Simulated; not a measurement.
**BiBrO (P4/nmm): the host for defect calculations**

Aim: the runs on the perfect crystal BiBrO (P4/nmm) that a defect calculation needs first.

Main program and level: unnamed code; plane-wave PAW DFT, PBEsol; single point of the host's primitive cell on a dense mesh, in the first sound run; inputs show where later runs differ.

**1. The structure**

The structure is tetragonal, space group P4/nmm (No. 129). The conventional cell has a = 3.905 Å, b = 3.905 Å, c = 8.339 Å, α = 90.00°, β = 90.00°, γ = 90.00°. Nearest to Bi lie 4 O at 2.32 Å and 4 Br at 3.16 Å. Nearest to Br lie 4 Bi at 3.16 Å. O has 4 Bi at 2.32 Å nearest. Farther neighbours and most contacts between anions are not listed.

**2. Primitive cell on a dense mesh**

A dense mesh gives the host's converged energy, against which the supercell's sampling is tested.

dense/input.yaml

```yaml
crystal:
  lattice:
    - [3.9050752115, 0.0, 0.0]
    - [0.0, 3.9050752115, 0.0]
    - [0.0, 0.0, 8.3389977327]
  atoms:
    - { symbol: Bi, position: [0.0, 0.5, 0.849602579] }
    - { symbol: Bi, position: [0.5, 0.0, 0.150397421] }
    - { symbol: Br, position: [0.5, 0.0, 0.6641212579] }
    - { symbol: Br, position: [0.0, 0.5, 0.3358787421] }
    - { symbol: O, position: [0.0, 0.0, 0.0] }
    - { symbol: O, position: [0.5, 0.5, 0.0] }
basis:
  ecutwfc: 420
  xc_grid: 2
hamiltonian:
  xc: pbesol
kpoints:
  mp_grid: { grid: [7, 7, 4] }
scf:
  occupations: { method: fermi_dirac, width: 0.01 }
  max_iter: 80
```

Launch:

```
> dft run input.yaml --threads 4 --pin off --max-ram 15073MiB --backend cpu --events-out ev --progress --plain --runs-dir out
```

Numbers of over 12 decimals in the logs are rounded to 6 here.

The program printed:

```text
Engine: dft, aarch64-unknown-linux-gnu
Pseudopotentials: kind: paw
Pseudopotential: Bi, paw, valence charge 15, recommended cutoff 420 eV (normal), Bi.paw
Pseudopotential: Br, paw, valence charge 7, recommended cutoff 420 eV (normal), Br.paw
Pseudopotential: O, paw, valence charge 6, recommended cutoff 420 eV (normal), O.paw
Functional definition: PBEsol
  exchange = pbesol_x
  correlation = pbesol_c
Crystal: 6 atoms, lattice volume = 127.166 Å³
Basis set: ecut = 420 eV, 2507 PW (Γ), exchange–correlation on 54×54×120 points (8 copies of the dense FFT grid, shifted against one another)
Bands: 34, of which v1, the nominal top of the filled ones, is band 28 counted from 1 (27 counted from 0)
Symmetry: 16 space group operations
Space group: P4/nmm (ITA 129), of the structure as read, at distance tolerance 5.0e-5 Å
k-points: 30 of 196
Non-local potential: Bi, projectors of the file, l = 0: 2, l = 1: 2, l = 2: 2, l = 3: 2
Non-local potential: Br, projectors of the file, l = 0: 2, l = 1: 2, l = 2: 2
Non-local potential: O, projectors of the file, l = 0: 2, l = 1: 2, l = 2: 1
PAW form: soft (Blöchl's): semilocal exchange-correlation on the pseudo side does not see the compensation charge
PAW frozen core: Bi, regenerated for the run's functional, and the local potential with it (the file was generated under x = pbe(κ = 0.804, μ = 0.219515), c = pbe(β = 0.066725))
PAW frozen core: Br, regenerated for the run's functional, and the local potential with it (the file was generated under x = pbe(κ = 0.804, μ = 0.219515), c = pbe(β = 0.066725))
PAW frozen core: O, regenerated for the run's functional, and the local potential with it (the file was generated under x = pbe(κ = 0.804, μ = 0.219515), c = pbe(β = 0.066725))
PAW one-centre angular grid: Bi, 590 points (default); XC on 64 Gauss nodes
PAW one-centre angular grid: Br, 110 points (default); XC on 64 Gauss nodes
PAW one-centre angular grid: O, 110 points (default); XC on 64 Gauss nodes
Initial density: superposition of atomic densities (neutral atoms: chi_scale 0, normalization atom), corrected by the library's trained network
Initial wavefunctions: pseudopotential atomic-orbital guess
Functional: x = pbesol(κ = 0.804, μ = 0.123457), c = pbesol(β = 0.046)
SCF iter   1: F=—  HF=-31080.616680 eV  |F-HF|=—  |Δ(HF+E_count)|=         —  Δρ=1.02e-2  dr2=1.19e-1  ethr=1.77e-3  ⟨swp⟩=7.1  Hψ=4827  notcnv=0
preconditioner: auto → Resta (q_TF=auto, 2.380 Å⁻¹)  ε∞=3.3  [insulator: Δε(μ)=2.052 eV  Ē_g=16.374 eV  σ=0.010 eV  W_gap=1.00  n_scr=30 (ndim 8)  ℏωp=24.6 eV  f_vac=0.023  D(μ)=0.00/eV (n_scr^D=0)  ε∞_Penn≈3.3]
SCF iter   2: F=—  HF=-31080.595322 eV  |F-HF|=—  |Δ(HF+E_count)|=   2.14e-2  Δρ=4.95e-3  dr2=4.25e-2  ethr=2.13e-4  ⟨swp⟩=2.0  Hψ=1929  notcnv=0  defer=51
SCF iter   3: F=—  HF=-31080.588724 eV  |F-HF|=—  |Δ(HF+E_count)|=   6.60e-3  Δρ=1.31e-3  dr2=2.18e-3  ethr=7.58e-5  ⟨swp⟩=2.3  Hψ=1469  notcnv=0  defer=21
automatic band count: iteration 3 solves 33 bands in place of 34: the levels show a gap, and the empty bands left out lie too high to hold charge; the band table lists the bands solved (type scf.n_extra_bands for more)
SCF iter   4: F=—  HF=-31080.588524 eV  |F-HF|=—  |Δ(HF+E_count)|=   2.00e-4  Δρ=4.31e-4  dr2=1.63e-4  ethr=3.90e-6  ⟨swp⟩=2.9  Hψ=1528  notcnv=0  defer=21
SCF iter   5: F=—  HF=-31080.588605 eV  |F-HF|=—  |Δ(HF+E_count)|=   8.10e-5  Δρ=1.05e-4  dr2=1.31e-5  ethr=2.91e-7  ⟨swp⟩=2.5  Hψ=1705  notcnv=0  defer=21
SCF iter   6: F=—  HF=-31080.588572 eV  |F-HF|=—  |Δ(HF+E_count)|=   3.29e-5  Δρ=1.72e-5  dr2=4.15e-7  ethr=2.34e-8  ⟨swp⟩=2.0  Hψ=1494  notcnv=0  defer=21
SCF iter   7: F=-31080.588572 eV  HF=-31080.588572 eV  |F-HF|=1.39e-8  |Δ(HF+E_count)|=   4.02e-7  Δρ=4.06e-6  dr2=1.83e-8  ethr=2.27e-10  ⟨swp⟩=3.4  Hψ=2465  notcnv=0
SCF 1 converged in 7 iterations: F = -31080.588572 eV  dr2 = 1.83e-8
  greatest PAW one-centre occupation: 0.991 electrons in one spin orbital (limit 2), on the Bi atom at site 1 (counted from 0), in its partial waves of l = 2
SCF converged after 7 iterations
Free energy (F): -31080.588572 eV
Harris-Foulkes:  -31080.588572 eV  (|F-HF|=1.39e-8)
Internal energy: -31080.588572 eV  (E = F + TS)
E sigma→0 (E₀):  -31080.588572 eV
Fermi energy:    8.153395 eV
--- Per-component energies (eV) ---
  E_band       = -249.778068
  E_kinetic    = 1218.275253
  E_local      = -5799.821201  (includes V_loc(G=0)·N_el)
  E_nonlocal   = 1370.479663
  E_hartree    = 2158.373381
  E_xc         = -971.449673
  E_vxc        = -685.380296  (∫ρ·V_xc dr)
  E_paw        = -25729.149970  (= ΣΔE_a)
  E_vpaw       = -670.085168  (= ΣTr[D̂ρ^β])
  E_aug_tail   = 0.003960  (compensation charges beyond the density's cutoff)
  E_ewald      = -3327.734608
  E_core_change = 0.434621  (= ΣΔE_core)
  E_smearing   = -0.000000  (= −TS)
  E_closure    = -0.000000  (closes the sum)
  Σ components = -31080.588572   (vs F -31080.588572, Δ=0.00e0)
```

Run time: 2.1 s. Hardware: 4 threads of Arm Neoverse V1, shared host; peak memory 0.46 GiB; 7.8 s of CPU time.

**3. Self-consistent run**

This step: plane-wave PAW DFT, PBEsol; single point of the defect-free supercell, a test of its k-points.

System of this step: BiBrO (P4/nmm). The cell holds 108 atoms: 36 Bi, 36 Br and 36 O. Its edges and angles: a = 11.715 Å, b = 11.715 Å, c = 16.678 Å, α = 90.0°, β = 90.0°, γ = 90.0°.

pristine.sampling/input.yaml

```yaml
crystal:
  lattice:
    - [11.7152256344, 0.0, 0.0]
    - [0.0, 11.7152256344, 0.0]
    - [0.0, 0.0, 16.6779954654]
  atoms:
    - { symbol: Bi, position: [0.0, 0.1666666667, 0.4248012895] }
    - { symbol: Bi, position: [0.1666666667, 0.0, 0.0751987105] }
    - { symbol: Br, position: [0.1666666667, 0.0, 0.332060629] }
    - { symbol: Br, position: [0.0, 0.1666666667, 0.167939371] }
    - { symbol: O, position: [0.0, 0.0, 0.0] }
    - { symbol: O, position: [0.1666666667, 0.1666666667, 0.0] }
    - { symbol: Bi, position: [0.0, 0.1666666667, 0.9248012895] }
    - { symbol: Bi, position: [0.1666666667, 0.0, 0.5751987105] }
    - { symbol: Br, position: [0.1666666667, 0.0, 0.832060629] }
    - { symbol: Br, position: [0.0, 0.1666666667, 0.667939371] }
    - { symbol: O, position: [0.0, 0.0, 0.5] }
    - { symbol: O, position: [0.1666666667, 0.1666666667, 0.5] }
    - { symbol: Bi, position: [0.0, 0.5, 0.4248012895] }
    - { symbol: Bi, position: [0.1666666667, 0.3333333333, 0.0751987105] }
    - { symbol: Br, position: [0.1666666667, 0.3333333333, 0.332060629] }
    - { symbol: Br, position: [0.0, 0.5, 0.167939371] }
    - { symbol: O, position: [0.0, 0.3333333333, 0.0] }
    - { symbol: O, position: [0.1666666667, 0.5, 0.0] }
    - { symbol: Bi, position: [0.0, 0.5, 0.9248012895] }
    - { symbol: Bi, position: [0.1666666667, 0.3333333333, 0.5751987105] }
    - { symbol: Br, position: [0.1666666667, 0.3333333333, 0.832060629] }
    - { symbol: Br, position: [0.0, 0.5, 0.667939371] }
    - { symbol: O, position: [0.0, 0.3333333333, 0.5] }
    - { symbol: O, position: [0.1666666667, 0.5, 0.5] }
    - { symbol: Bi, position: [0.0, 0.8333333333, 0.4248012895] }
    - { symbol: Bi, position: [0.1666666667, 0.6666666667, 0.0751987105] }
    - { symbol: Br, position: [0.1666666667, 0.6666666667, 0.332060629] }
    - { symbol: Br, position: [0.0, 0.8333333333, 0.167939371] }
    - { symbol: O, position: [0.0, 0.6666666667, 0.0] }
    - { symbol: O, position: [0.1666666667, 0.8333333333, 0.0] }
[... 72 atom lines left out ...]
    - { symbol: Bi, position: [0.6666666667, 0.8333333333, 0.9248012895] }
    - { symbol: Bi, position: [0.8333333333, 0.6666666667, 0.5751987105] }
    - { symbol: Br, position: [0.8333333333, 0.6666666667, 0.832060629] }
    - { symbol: Br, position: [0.6666666667, 0.8333333333, 0.667939371] }
    - { symbol: O, position: [0.6666666667, 0.6666666667, 0.5] }
    - { symbol: O, position: [0.8333333333, 0.8333333333, 0.5] }
basis:
  ecutwfc: 420
  xc_grid: 2
hamiltonian:
  xc: pbesol
kpoints:
  mp_grid: { grid: [1, 1, 1] }
scf:
  occupations: { method: fermi_dirac, width: 0.01 }
  max_iter: 80
```

The program printed:

```text
[...]
Crystal: 108 atoms, lattice volume = 2288.997 Å³
Basis set: ecut = 420 eV, 44687 PW (Γ), exchange–correlation on 160×160×240 points (8 copies of the dense FFT grid, shifted against one another)
Bands: 612, of which v1, the nominal top of the filled ones, is band 504 counted from 1 (503 counted from 0)
Symmetry: 288 space group operations
[...]
k-points: 1
[...]
SCF iter   1: F=—  HF=-559450.013439 eV  |F-HF|=—  |Δ(HF+E_count)|=         —  Δρ=9.84e-3  dr2=1.96e0  ethr=1.77e-3  ⟨swp⟩=7.0  Hψ=2816  notcnv=0
[...]
SCF iter   7: F=-559449.564091 eV  HF=-559449.564091 eV  |F-HF|=3.34e-8  |Δ(HF+E_count)|=   3.63e-6  Δρ=3.67e-6  dr2=4.12e-7  ethr=9.92e-11  ⟨swp⟩=4.0  Hψ=1560  notcnv=0
SCF 1 converged in 7 iterations: F = -559449.564091 eV  dr2 = 4.12e-7
[...]
SCF converged after 7 iterations
Free energy (F): -559449.564091 eV
[...]
Internal energy: -559449.564091 eV  (E = F + TS)
E sigma→0 (E₀):  -559449.564091 eV
Fermi energy:    8.134700 eV
[...]
```

The job ended after 31 s (4 threads; peak memory 3.4 GiB; 2 min of CPU time).

This step gave:

* energy over dense mesh: 0.009539 eV/atom

[end of part 1 of 3]

[Logs are printed without paths, hosts, clocks, repeated set-up lines and the standing remarks that a program may print on its own settings, such as how far it seeks lower states.]

[Hosts, paths, dates, database ids (printed as entryN), source tags and the programs' standing remarks are cut or masked in the printed files.]

[Runs of the host that timed out are not shown.]

[For some hosts the program warned that the k-mesh of the response run may be too coarse for force constants and the static dielectric constant; such warnings are not always shown.]

[The program warned that the k-mesh of a response run behind this text may be too coarse: force constants, and the static dielectric constant and all else formed from them, are not shown converged.]
